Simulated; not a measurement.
# Charge state −1 of I_O in ZnO (P6_3mc)

Wanted: the geometry of I_O at charge −1 in ZnO (P6_3mc), and the states that it brings. We take a cell of 72 host atoms with 1 O taken out and 1 I put in.

Method: plane-wave PAW DFT, r2SCAN; relaxation and single points of a defect supercell at fixed charge in a uniform background.

### 1. Set-up

The cell holds 72 atoms: 36 Zn, 35 O and 1 I. Cell: a = 9.705 Å, b = 9.705 Å, c = 10.424 Å, α = 90.0°, β = 90.0°, γ = 120.0°. It derives from ZnO (space group P6_3mc). Nearest the centre at fractional (0.556, 0.444, 0.440): I35 at 0.00 Å, Zn30 at 1.97 Å, Zn62 at 1.97 Å, Zn38 at 1.97 Å, Zn33 at 1.98 Å, O32 at 3.21 Å, O28 at 3.21 Å, O64 at 3.21 Å. The cell carries charge −1.

Screening for the image-charge correction: ε∞ = (5.30, 5.30, 5.34), ε0 = (10.07, 10.07, 10.93), from a response run on this crystal (DFPT, PBEsol) at that run's own cell.

The cell's shortest repeat is 9.7 Å.

### 2. Relaxation, r2SCAN

Random displacements of about 0.05 Å break the site symmetry at the start, so that the relaxation can reach a distorted minimum if there is one. Forces are taken at one point at (¼, ¼, ¼). The cell holds 1 electron more than the neutral one, with a uniform background that keeps it neutral on the whole.

qm1.relax/input.yaml

```yaml
crystal:
  lattice:
    - [9.70468648, 0.0, 0.0]
    - [-4.85234324, 8.40450503, 0.0]
    - [0.0, 0.0, 10.424417]
  atoms:
    - { symbol: Zn, position: [0.22222222, 0.11111111, 0.25020876] }
    - { symbol: Zn, position: [0.11111111, 0.22222222, 0.00020876] }
    - { symbol: O, position: [0.22222222, 0.11111111, 0.43994624] }
    - { symbol: O, position: [0.11111111, 0.22222222, 0.18994624] }
    - { symbol: Zn, position: [0.22222222, 0.11111111, 0.75020876] }
    - { symbol: Zn, position: [0.11111111, 0.22222222, 0.50020876] }
    - { symbol: O, position: [0.22222222, 0.11111111, 0.93994624] }
    - { symbol: O, position: [0.11111111, 0.22222222, 0.68994624] }
    - { symbol: Zn, position: [0.22222222, 0.44444444, 0.25020876] }
    - { symbol: Zn, position: [0.11111111, 0.55555556, 0.00020876] }
    - { symbol: O, position: [0.22222222, 0.44444444, 0.43994624] }
    - { symbol: O, position: [0.11111111, 0.55555556, 0.18994624] }
    - { symbol: Zn, position: [0.22222222, 0.44444444, 0.75020876] }
    - { symbol: Zn, position: [0.11111111, 0.55555556, 0.50020876] }
    - { symbol: O, position: [0.22222222, 0.44444444, 0.93994624] }
    - { symbol: O, position: [0.11111111, 0.55555556, 0.68994624] }
    - { symbol: Zn, position: [0.22222222, 0.77777778, 0.25020876] }
    - { symbol: Zn, position: [0.11111111, 0.88888889, 0.00020876] }
    - { symbol: O, position: [0.22222222, 0.77777778, 0.43994624] }
    - { symbol: O, position: [0.11111111, 0.88888889, 0.18994624] }
    - { symbol: Zn, position: [0.22222222, 0.77777778, 0.75020876] }
    - { symbol: Zn, position: [0.11111111, 0.88888889, 0.50020876] }
    - { symbol: O, position: [0.22222222, 0.77777778, 0.93994624] }
    - { symbol: O, position: [0.11111111, 0.88888889, 0.68994624] }
    - { symbol: Zn, position: [0.55555556, 0.11111111, 0.25020876] }
    - { symbol: Zn, position: [0.44444444, 0.22222222, 0.00020876] }
    - { symbol: O, position: [0.55555556, 0.11111111, 0.43994624] }
    - { symbol: O, position: [0.44444444, 0.22222222, 0.18994624] }
    - { symbol: Zn, position: [0.55555556, 0.11111111, 0.75020876] }
    - { symbol: Zn, position: [0.44444444, 0.22222222, 0.50020876] }
    - { symbol: O, position: [0.55555556, 0.11111111, 0.93994624] }
    - { symbol: O, position: [0.44444444, 0.22222222, 0.68994624] }
    - { symbol: Zn, position: [0.55555556, 0.44444444, 0.25020876] }
    - { symbol: Zn, position: [0.44444444, 0.55555556, 0.00020876] }
    - { symbol: I, position: [0.55555556, 0.44444444, 0.43994624] }
    - { symbol: O, position: [0.44444444, 0.55555556, 0.18994624] }
    - { symbol: Zn, position: [0.55555556, 0.44444444, 0.75020876] }
    - { symbol: Zn, position: [0.44444444, 0.55555556, 0.50020876] }
    - { symbol: O, position: [0.55555556, 0.44444444, 0.93994624] }
    - { symbol: O, position: [0.44444444, 0.55555556, 0.68994624] }
    - { symbol: Zn, position: [0.55555556, 0.77777778, 0.25020876] }
    - { symbol: Zn, position: [0.44444444, 0.88888889, 0.00020876] }
    - { symbol: O, position: [0.55555556, 0.77777778, 0.43994624] }
    - { symbol: O, position: [0.44444444, 0.88888889, 0.18994624] }
    - { symbol: Zn, position: [0.55555556, 0.77777778, 0.75020876] }
    - { symbol: Zn, position: [0.44444444, 0.88888889, 0.50020876] }
    - { symbol: O, position: [0.55555556, 0.77777778, 0.93994624] }
    - { symbol: O, position: [0.44444444, 0.88888889, 0.68994624] }
    - { symbol: Zn, position: [0.88888889, 0.11111111, 0.25020876] }
    - { symbol: Zn, position: [0.77777778, 0.22222222, 0.00020876] }
    - { symbol: O, position: [0.88888889, 0.11111111, 0.43994624] }
    - { symbol: O, position: [0.77777778, 0.22222222, 0.18994624] }
    - { symbol: Zn, position: [0.88888889, 0.11111111, 0.75020876] }
    - { symbol: Zn, position: [0.77777778, 0.22222222, 0.50020876] }
    - { symbol: O, position: [0.88888889, 0.11111111, 0.93994624] }
    - { symbol: O, position: [0.77777778, 0.22222222, 0.68994624] }
    - { symbol: Zn, position: [0.88888889, 0.44444444, 0.25020876] }
    - { symbol: Zn, position: [0.77777778, 0.55555556, 0.00020876] }
    - { symbol: O, position: [0.88888889, 0.44444444, 0.43994624] }
    - { symbol: O, position: [0.77777778, 0.55555556, 0.18994624] }
    - { symbol: Zn, position: [0.88888889, 0.44444444, 0.75020876] }
    - { symbol: Zn, position: [0.77777778, 0.55555556, 0.50020876] }
    - { symbol: O, position: [0.88888889, 0.44444444, 0.93994624] }
    - { symbol: O, position: [0.77777778, 0.55555556, 0.68994624] }
    - { symbol: Zn, position: [0.88888889, 0.77777778, 0.25020876] }
    - { symbol: Zn, position: [0.77777778, 0.88888889, 0.00020876] }
    - { symbol: O, position: [0.88888889, 0.77777778, 0.43994624] }
    - { symbol: O, position: [0.77777778, 0.88888889, 0.18994624] }
    - { symbol: Zn, position: [0.88888889, 0.77777778, 0.75020876] }
    - { symbol: Zn, position: [0.77777778, 0.88888889, 0.50020876] }
    - { symbol: O, position: [0.88888889, 0.77777778, 0.93994624] }
    - { symbol: O, position: [0.77777778, 0.88888889, 0.68994624] }
  host:
    repeats: [3, 3, 2]
    atoms:
      - { symbol: Zn, position: [0.66666667, 0.33333333, 0.50041752] }
      - { symbol: Zn, position: [0.33333333, 0.66666667, 0.00041752] }
      - { symbol: O, position: [0.66666667, 0.33333333, 0.87989248] }
      - { symbol: O, position: [0.33333333, 0.66666667, 0.37989248] }
total_charge: -1
basis:
  ecutwfc: 500
  xc_grid: 2
hamiltonian:
  xc: r2scan
  pseudopotentials: { kind: paw, paw: { folder: soft_1 } }
kpoints:
  mp_grid: { grid: [1, 1, 1], shift: [0.25, 0.25, 0.25] }
scf:
  occupations: { method: fixed }
  max_iter: 60
output:
  forces: true
  charged_corrections:
    epsilon: [5.3, 5.3, 5.34]
    static_epsilon: [10.07, 10.07, 10.93]
    defect_position: [0.555556, 0.444444, 0.439946]
relax:
  f_tol: 0.02
  max_steps: 80
  random_displacement: { amplitude: 0.05, seed: 6760 }
checkpoint:
  write: "../qm1.relax.run"
  compress: false
  write_wavefunctions: true
  write_every: 100000
```

On the command line:

```bash
$ dft run input.yaml --threads 8 --pin off --max-ram 15073MiB --backend cpu --events-out ev --progress --plain --runs-dir out
```

Numbers of over 12 decimals in the logs are rounded to 6 here.

The program printed:

```text
[... repeated set-up lines and file paths are left out, and long positions are rounded to six places ...]
Engine: dft, aarch64-unknown-linux-gnu
Pseudopotentials: kind: paw
Pseudopotential: Zn, paw, valence charge 12, recommended cutoff 500 eV (meta_gga), soft_1/Zn.paw
Pseudopotential: O, paw, valence charge 6, recommended cutoff 500 eV (meta_gga), soft_1/O.paw
Pseudopotential: I, paw, valence charge 17, recommended cutoff 500 eV (meta_gga), soft_1/I.paw
Functional definition: r2SCAN
  parameter k0 = 0.174
  parameter k1 = 0.065
  parameter a1 = 4.9479
  exchange = r2scan_x(k0 = k0, k1 = k1, a1 = a1)
  correlation = r2scan_c
Crystal: 72 atoms, lattice volume = 850.248 Å³
Basis set: ecut = 500 eV, 21561 PW (Γ), exchange–correlation on 144×144×160 points (8 copies of the dense FFT grid, shifted against one another)
Bands: 402, of which v1, the nominal top of the filled ones, is band 330 counted from 1 (329 counted from 0)
Symmetry: 1 space group operations
k-points: 1
Non-local potential: Zn, projectors of the file, l = 0: 2, l = 1: 2, l = 2: 3, l = 3: 1
Non-local potential: O, projectors of the file, l = 0: 2, l = 1: 2, l = 2: 1
Non-local potential: I, projectors of the file, l = 0: 2, l = 1: 2, l = 2: 2, l = 3: 1
PAW form: soft (Blöchl's): semilocal exchange-correlation on the pseudo side does not see the compensation charge
PAW frozen core: Zn, regenerated for the run's functional (the file was generated under x = pbe(κ = 0.804, μ = 0.219515), c = pbe(β = 0.066725))
PAW frozen core: O, regenerated for the run's functional (the file was generated under x = pbe(κ = 0.804, μ = 0.219515), c = pbe(β = 0.066725))
PAW frozen core: I, regenerated for the run's functional (the file was generated under x = pbe(κ = 0.804, μ = 0.219515), c = pbe(β = 0.066725))
PAW one-centre angular grid: Zn, 590 points (default); XC on 160 Gauss nodes
PAW one-centre angular grid: O, 302 points (default); XC on 160 Gauss nodes
PAW one-centre angular grid: I, 590 points (default); XC on 160 Gauss nodes
Initial density: superposition of atomic densities (chi_scale 0.1, normalization cell, long waves kept (reshape's long-wave potential 0.18 eV rms))
Initial wavefunctions: pseudopotential atomic-orbital guess
Functional: x = r2scan, c = r2scan; τ floored in thin density (d = 2e-4 eV/Å³)
SCF iter   1: F=—  HF=-147165.196464 eV  |F-HF|=—  |Δ(HF+E_count)|=         —  Δρ=1.15e-1  dr2=5.86e1  dr2_τ=1.65e0  ethr=3.10e-3  ⟨swp⟩=6.0  Hψ=1683  notcnv=0  defer=70
preconditioner: auto → Resta (q_TF=auto, 2.616 Å⁻¹)  ε∞=5.8  [insulator: Δε(μ)=0.846 eV  Ē_g=14.874 eV  n_scr=242 (ndim 8)  ℏωp=32.5 eV  f_vac=0.000  ε∞_Penn≈5.8]
SCF iter   2: F=—  HF=-147152.173403 eV  |F-HF|=—  |Δ(HF+E_count)|=    1.30e1  Δρ=2.84e-2  dr2=5.69e0  dr2_τ=2.77e-1  ethr=3.10e-3  ⟨swp⟩=3.0  Hψ=739  notcnv=0  defer=69
SCF iter   3: F=—  HF=-147151.628290 eV  |F-HF|=—  |Δ(HF+E_count)|=   5.45e-1  Δρ=2.07e-2  dr2=2.77e0  dr2_τ=6.83e-2  ethr=8.63e-4  ⟨swp⟩=3.0  Hψ=627  notcnv=0  defer=70
SCF iter   4: F=—  HF=-147151.653442 eV  |F-HF|=—  |Δ(HF+E_count)|=   2.52e-2  Δρ=7.92e-3  dr2=2.47e-1  dr2_τ=8.78e-3  ethr=4.20e-4  ⟨swp⟩=3.0  Hψ=634  notcnv=0  defer=70
SCF iter   5: F=—  HF=-147151.825032 eV  |F-HF|=—  |Δ(HF+E_count)|=   1.72e-1  Δρ=4.12e-3  dr2=9.90e-2  dr2_τ=2.83e-3  ethr=3.75e-5  ⟨swp⟩=3.0  Hψ=738  notcnv=0  defer=70
SCF iter   6: F=—  HF=-147151.785903 eV  |F-HF|=—  |Δ(HF+E_count)|=   3.91e-2  Δρ=1.81e-3  dr2=1.40e-2  dr2_τ=1.48e-4  ethr=1.50e-5  ⟨swp⟩=3.0  Hψ=634  notcnv=0  defer=70
SCF iter   7: F=—  HF=-147151.787882 eV  |F-HF|=—  |Δ(HF+E_count)|=   1.98e-3  Δρ=6.35e-4  dr2=2.12e-3  dr2_τ=1.46e-4  ethr=2.12e-6  ⟨swp⟩=3.0  Hψ=750  notcnv=0  defer=70
SCF iter   8: F=—  HF=-147151.788047 eV  |F-HF|=—  |Δ(HF+E_count)|=   1.66e-4  Δρ=1.90e-4  dr2=1.69e-4  dr2_τ=1.09e-5  ethr=3.21e-7  ⟨swp⟩=3.0  Hψ=732  notcnv=0  defer=70
SCF iter   9: F=—  HF=-147151.788080 eV  |F-HF|=—  |Δ(HF+E_count)|=   3.23e-5  Δρ=5.19e-5  dr2=1.83e-5  dr2_τ=6.23e-7  ethr=2.56e-8  ⟨swp⟩=3.0  Hψ=631  notcnv=0  defer=70
SCF iter  10: F=—  HF=-147151.788087 eV  |F-HF|=—  |Δ(HF+E_count)|=   7.20e-6  Δρ=5.29e-5  dr2=1.25e-5  dr2_τ=4.56e-7  ethr=1.52e-9  ⟨swp⟩=6.0  Hψ=1533  notcnv=0
SCF iter  11: F=-147151.788079 eV  HF=-147151.788080 eV  |F-HF|=7.31e-7  |Δ(HF+E_count)|=   6.79e-6  Δρ=2.01e-5  dr2=1.55e-6  dr2_τ=1.03e-7  ethr=1.52e-9  ⟨swp⟩=5.0  Hψ=1473  notcnv=0
SCF 1 converged in 11 iterations: F = -147151.788079 eV  dr2 = 1.55e-6
  greatest PAW one-centre occupation: 0.999 electrons in one spin orbital (limit 2), on the I atom at site 34 (counted from 0), in its partial waves of l = 2
relax step   1: F+E_penalty+E_count = -147151.78807940 eV  Δ(F+E_penalty+E_count) = +0.000e0 eV  max|allowed force component| = 1.563e1 eV/Å  Δτ_max = 0.0000 Å  (11 SCF iters, dr2 threshold 1.00e-5 eV, accepted)
[... the SCF cycles and remarks between the steps are left out from here to the last step ...]
relax step   2: F+E_penalty+E_count = -147159.64815732 eV  Δ(F+E_penalty+E_count) = -7.860e0 eV  max|allowed force component| = 6.362e0 eV/Å  Δτ_max = 0.1949 Å  (7 SCF iters, dr2 threshold 1.00e-4 eV, accepted)
relax step   3: F+E_penalty+E_count = -147163.22247553 eV  Δ(F+E_penalty+E_count) = -3.574e0 eV  max|allowed force component| = 2.732e0 eV/Å  Δτ_max = 0.1785 Å  (7 SCF iters, dr2 threshold 1.00e-4 eV, accepted)
relax step   4: F+E_penalty+E_count = -147164.45286762 eV  Δ(F+E_penalty+E_count) = -1.230e0 eV  max|allowed force component| = 8.392e-1 eV/Å  Δτ_max = 0.1866 Å  (7 SCF iters, dr2 threshold 1.00e-4 eV, accepted)
relax step   5: F+E_penalty+E_count = -147164.62588641 eV  Δ(F+E_penalty+E_count) = -1.730e-1 eV  max|allowed force component| = 1.290e-1 eV/Å  Δτ_max = 0.2000 Å  (6 SCF iters, dr2 threshold 6.64e-5 eV, accepted)
relax step   6: F+E_penalty+E_count = -147164.60912043 eV  Δ(F+E_penalty+E_count) = +1.677e-2 eV  max|allowed force component| = 3.655e-1 eV/Å  Δτ_max = 0.0967 Å  (8 SCF iters, dr2 threshold 1.04e-6 eV, rejected (line search))
relax step   7: F+E_penalty+E_count = -147164.63856467 eV  Δ(F+E_penalty+E_count) = -1.268e-2 eV  max|allowed force component| = 8.104e-2 eV/Å  Δτ_max = 0.0398 Å  (9 SCF iters, accepted)
relax step   8: F+E_penalty+E_count = -147164.63944039 eV  Δ(F+E_penalty+E_count) = -8.757e-4 eV  max|allowed force component| = 3.609e-2 eV/Å  Δτ_max = 0.0121 Å  (6 SCF iters, dr2 threshold 4.10e-7 eV, accepted)
relax step   9: F+E_penalty+E_count = -147164.63912155 eV  Δ(F+E_penalty+E_count) = +3.188e-4 eV  max|allowed force component| = 1.228e-2 eV/Å  Δτ_max = 0.0048 Å  (7 SCF iters, rejected (line search))
SCF iter   1: F=—  HF=-147164.636779 eV  |F-HF|=—  |Δ(HF+E_count)|=         —  Δρ=6.55e-4  dr2=1.46e-3  dr2_τ=1.72e-2  ethr=2.19e-6  ⟨swp⟩=5.0  Hψ=914  notcnv=0  defer=70
SCF iter   2: F=—  HF=-147164.638816 eV  |F-HF|=—  |Δ(HF+E_count)|=   2.04e-3  Δρ=3.44e-4  dr2=3.52e-4  dr2_τ=1.75e-5  ethr=2.21e-7  ⟨swp⟩=2.0  Hψ=767  notcnv=0  defer=70
SCF iter   3: F=—  HF=-147164.638841 eV  |F-HF|=—  |Δ(HF+E_count)|=   2.49e-5  Δρ=7.02e-5  dr2=1.89e-5  dr2_τ=3.49e-6  ethr=5.33e-8  ⟨swp⟩=3.0  Hψ=666  notcnv=0  defer=68
SCF iter   4: F=—  HF=-147164.639558 eV  |F-HF|=—  |Δ(HF+E_count)|=   7.16e-4  Δρ=2.31e-5  dr2=2.78e-6  dr2_τ=2.18e-7  ethr=2.87e-9  ⟨swp⟩=2.0  Hψ=660  notcnv=0  defer=69
SCF iter   5: F=—  HF=-147164.639558 eV  |F-HF|=—  |Δ(HF+E_count)|=   3.47e-7  Δρ=1.12e-5  dr2=7.05e-7  dr2_τ=3.12e-8  ethr=4.21e-10  ⟨swp⟩=2.0  Hψ=660  notcnv=0  defer=69
SCF iter   6: F=—  HF=-147164.639558 eV  |F-HF|=—  |Δ(HF+E_count)|=   2.00e-7  Δρ=5.47e-6  dr2=2.02e-7  dr2_τ=1.34e-8  ethr=1.07e-10  ⟨swp⟩=2.0  Hψ=625  notcnv=0  defer=69
SCF iter   7: F=-147164.639558 eV  HF=-147164.639558 eV  |F-HF|=2.33e-10  |Δ(HF+E_count)|=   2.97e-9  Δρ=1.08e-6  dr2=8.11e-9  dr2_τ=4.77e-10  ethr=1.52e-11  ⟨swp⟩=4.0  Hψ=1354  notcnv=0
SCF 10 converged in 7 iterations: F = -147164.639558 eV  dr2 = 8.11e-9
relax step  10: F+E_penalty+E_count = -147164.63955807 eV  Δ(F+E_penalty+E_count) = -1.177e-4 eV  max|allowed force component| = 1.043e-2 eV/Å  Δτ_max = 0.0024 Å  (7 SCF iters, accepted)
NSCF: frozen V_eff on 1 k-points
the band table was solved once a step of the walk had ended and its energy, with any forces and stress, was formed, with the checks that follow a solve (1559 applications of the Hamiltonian). They found nothing against the state; [...]
iter 1 solved again at ethr=1.22e-12 eV; its pass at ethr=3.10e-3 eV (dr2=8.06e-9 eV) is discarded
SCF iter   1: F=—  HF=-147164.639558 eV  |F-HF|=—  |Δ(HF+E_count)|=         —  Δρ=1.08e-6  dr2=8.10e-9  dr2_τ=4.75e-10  ethr=1.22e-12  ⟨swp⟩=2.0  Hψ=1443  notcnv=0
SCF iter   2: F=-147164.639558 eV  HF=-147164.639558 eV  |F-HF|=6.98e-10  |Δ(HF+E_count)|=  7.86e-10  Δρ=6.05e-7  dr2=3.06e-9  dr2_τ=6.89e-11  ethr=1.22e-12  ⟨swp⟩=3.0  Hψ=853  notcnv=0
SCF 11 converged in 2 iterations: F = -147164.639558 eV  dr2 = 3.06e-9
NSCF: frozen V_eff on 1 k-points
the band table was solved once a step of the walk had ended and its energy, with any forces and stress, was formed, with the checks that follow a solve (1145 applications of the Hamiltonian). They found nothing against the state; [...]
SCF converged after 2 iterations
Free energy (F): -147164.639558 eV
Harris-Foulkes:  -147164.639558 eV  (|F-HF|=6.98e-10)
Internal energy: -147164.639558 eV  (E = F + TS)
E sigma→0 (E₀):  -147164.639558 eV
Fermi energy:    9.956672 eV
--- Per-component energies (eV) ---
  E_band       = 746.966320
  E_kinetic    = 11376.972194
  E_local      = -80864.863066  (includes V_loc(G=0)·N_el)
  E_nonlocal   = 31875.011653
  E_hartree    = 30664.483411
  E_xc         = -5097.473719
  E_vxc        = -5533.567813  (∫ρ·V_xc dr)
  E_paw        = -79645.672125  (= ΣΔE_a)
  E_vpaw       = -17759.848472  (= ΣTr[D̂ρ^β])
  E_aug_tail   = 0.010535  (compensation charges beyond the density's cutoff)
  E_vtau       = 324.284857  (kinetic-family band-sum trace: ∫τ·v_τ [+ j·A + Jᵃ·Aᵃ] dr)
  E_ewald      = -55465.489385
  E_core_change = -7.619056  (= ΣΔE_core)
  E_smearing   = -0.000000  (= −TS)
  E_closure    = 0.000000  (closes the sum)
  E_deformation_potential = -14.554298  (in the stress; not in F)
  Σ components = -147164.639558   (vs F -147164.639558, Δ=0.00e0)
--- Forces (eV/Å), atoms counted from 1 ---
  atom   1  Zn    -0.00032170     0.00059563    -0.00116913
  atom   2  Zn     0.00014393    -0.00006759    -0.00093143
  [... 25 atoms left out ...]
  atom  28  O     -0.00054478    -0.00036874    -0.00105827
  [... 1 atom left out ...]
  atom  30  Zn    -0.00132206     0.00104152     0.00170666
  [... 1 atom left out ...]
  atom  32  O     -0.00004854     0.00203313    -0.00085804
  atom  33  Zn     0.00008770    -0.00065659     0.00108562
  [... 1 atom left out ...]
  atom  35  I     -0.00010574    -0.00064619     0.01071092
  [... 2 atoms left out ...]
  atom  38  Zn    -0.00130938    -0.00152432     0.00279528
  [... 1 atom left out ...]
  atom  40  O      0.00187605    -0.00076897    -0.00082443
  [... 19 atoms left out ...]
  atom  60  O      0.00029287     0.00101103    -0.00117781
  [... 1 atom left out ...]
  atom  62  Zn     0.00096687    -0.00103351     0.00395163
  [... 1 atom left out ...]
  atom  64  O     -0.00315623    -0.00103351    -0.00019516
  [... 8 atoms left out ...]
  max |Σ_I F_I| component: 1.99e-2 eV/Å
--- Charged-cell corrections in eV (Makov–Payne, q = -1.000 e, ε = [10.070, 10.070, 10.930]) ---
  F (periodic)     = -147164.639558  (uncorrected; the corrections below are reported, never added to it)
  E_corr1          = +0.209311  (monopole, q²α_M/2ε̄L, of the cell on which ε is isotropic)
  F Makov-Payne    = -147164.430247  (F + E_corr1; no measured alignment; for a localised charge, not one spread in a band: unchecked)
  no potential alignment in this run, which stands beside a crystal: run the host's input off dft write-host-input, and read the two finished runs by dft place-levels (neither reads a slab, a wire or a sheet, whose cell leaves a vacuum)
--- Band table (eV) ---
  k-point 0: bands = ["-37.9983", "-37.9953", "-37.9918", "-37.9841", [... 394 left out ...] "17.8837", "18.0701", "18.1371", "18.1926"]
--- Relaxed structure (10 steps of the walk, 8 accepted, 0 SCFs on fresh bases) ---
  F+E_penalty+E_count = -147164.63955807 eV   max|allowed force component| = 1.043e-2 eV/Å
  atoms:
    - { symbol: Zn, position: [0.223439, 0.111951, 0.248256] }
    - { symbol: Zn, position: [0.108220, 0.221525, 0.004177] }
    [... 25 atoms left out ...]
    - { symbol: O, position: [0.439443, 0.213831, 0.176731] }
    [... 1 atom left out ...]
    - { symbol: Zn, position: [0.414906, 0.164665, 0.523728] }
    [... 1 atom left out ...]
    - { symbol: O, position: [0.441352, 0.218462, 0.704329] }
    - { symbol: Zn, position: [0.555045, 0.444900, 0.176169] }
    [... 1 atom left out ...]
    - { symbol: I, position: [0.556164, 0.445486, 0.428828] }
    [... 2 atoms left out ...]
    - { symbol: Zn, position: [0.414836, 0.585606, 0.523388] }
    [... 1 atom left out ...]
    - { symbol: O, position: [0.441269, 0.558755, 0.704072] }
    [... 19 atoms left out ...]
    - { symbol: O, position: [0.786256, 0.560843, 0.176473] }
    [... 1 atom left out ...]
    - { symbol: Zn, position: [0.836777, 0.586021, 0.523934] }
    [... 1 atom left out ...]
    - { symbol: O, position: [0.781843, 0.558889, 0.704197] }
    [... 8 atoms left out ...]
```

The job ended after 3 min (8 threads of Arm Neoverse V2, shared host; peak memory 3 GiB; 23 min of CPU time).

The steps of the relaxation:

| step | energy less that of the first step (eV) | largest force component (eV/Å) |
| --- | --- | --- |
| 1 | 0.0000 | 15.6317 |
| 2 | -7.8601 | 6.3625 |
| 3 | -11.4344 | 2.7324 |
| 4 | -12.6648 | 0.8392 |
| 5 | -12.8378 | 0.1290 |
| 6 | -12.8210 | 0.3655 |
| 7 | -12.8505 | 0.0810 |
| 8 | -12.8514 | 0.0361 |
| 9 | -12.8510 | 0.0123 |
| 10 | -12.8515 | 0.0104 |

Relaxation steps 6, 9 were tried and not accepted.

The atoms that moved most (Å, from the sites as typed, ahead of the random displacement, the mean shift of all atoms taken out):

| atom | dx | dy | dz | length |
| --- | --- | --- | --- | --- |
| Zn33 | -0.001 | -0.003 | -0.770 | 0.770 |
| Zn62 | 0.431 | 0.249 | 0.250 | 0.557 |
| Zn38 | -0.427 | 0.246 | 0.244 | 0.549 |
| Zn30 | -0.001 | -0.490 | 0.247 | 0.549 |
| Zn58 | 0.088 | 0.048 | -0.145 | 0.177 |
| Zn26 | 0.002 | -0.103 | -0.143 | 0.176 |
| Zn34 | -0.082 | 0.046 | -0.146 | 0.174 |
| O32 | -0.005 | -0.038 | 0.152 | 0.157 |

The largest force component ends at 0.0104 eV/Å, within the tolerance of 0.02 eV/Å. The energy fell by 12.85 eV, counted from the randomly displaced start.

Neighbours of I35 at the end:

| atom | distance (Å) |
| --- | --- |
| Zn62 | 2.558 |
| Zn30 | 2.559 |
| Zn38 | 2.563 |
| Zn33 | 2.634 |
| O60 | 3.265 |
| O28 | 3.271 |
| O36 | 3.273 |
| O67 | 3.285 |
| O59 | 3.285 |
| O27 | 3.287 |
| O43 | 3.288 |
| O3 | 3.291 |
| O11 | 3.293 |

[end of part 1 of 2]

[Logs are printed without paths, hosts, clocks, repeated set-up lines and the standing remarks that a program may print on its own settings, such as how far it seeks lower states.]

[Hosts, paths, dates, database ids (printed as entryN), source tags and the programs' standing remarks are cut or masked in the printed files.]

[A defect's name tells the site on which it was built; relaxed atoms can leave that site.]

[For some hosts the program warned that the k-mesh of the response run may be too coarse for force constants and the static dielectric constant; such warnings are not shown here.]
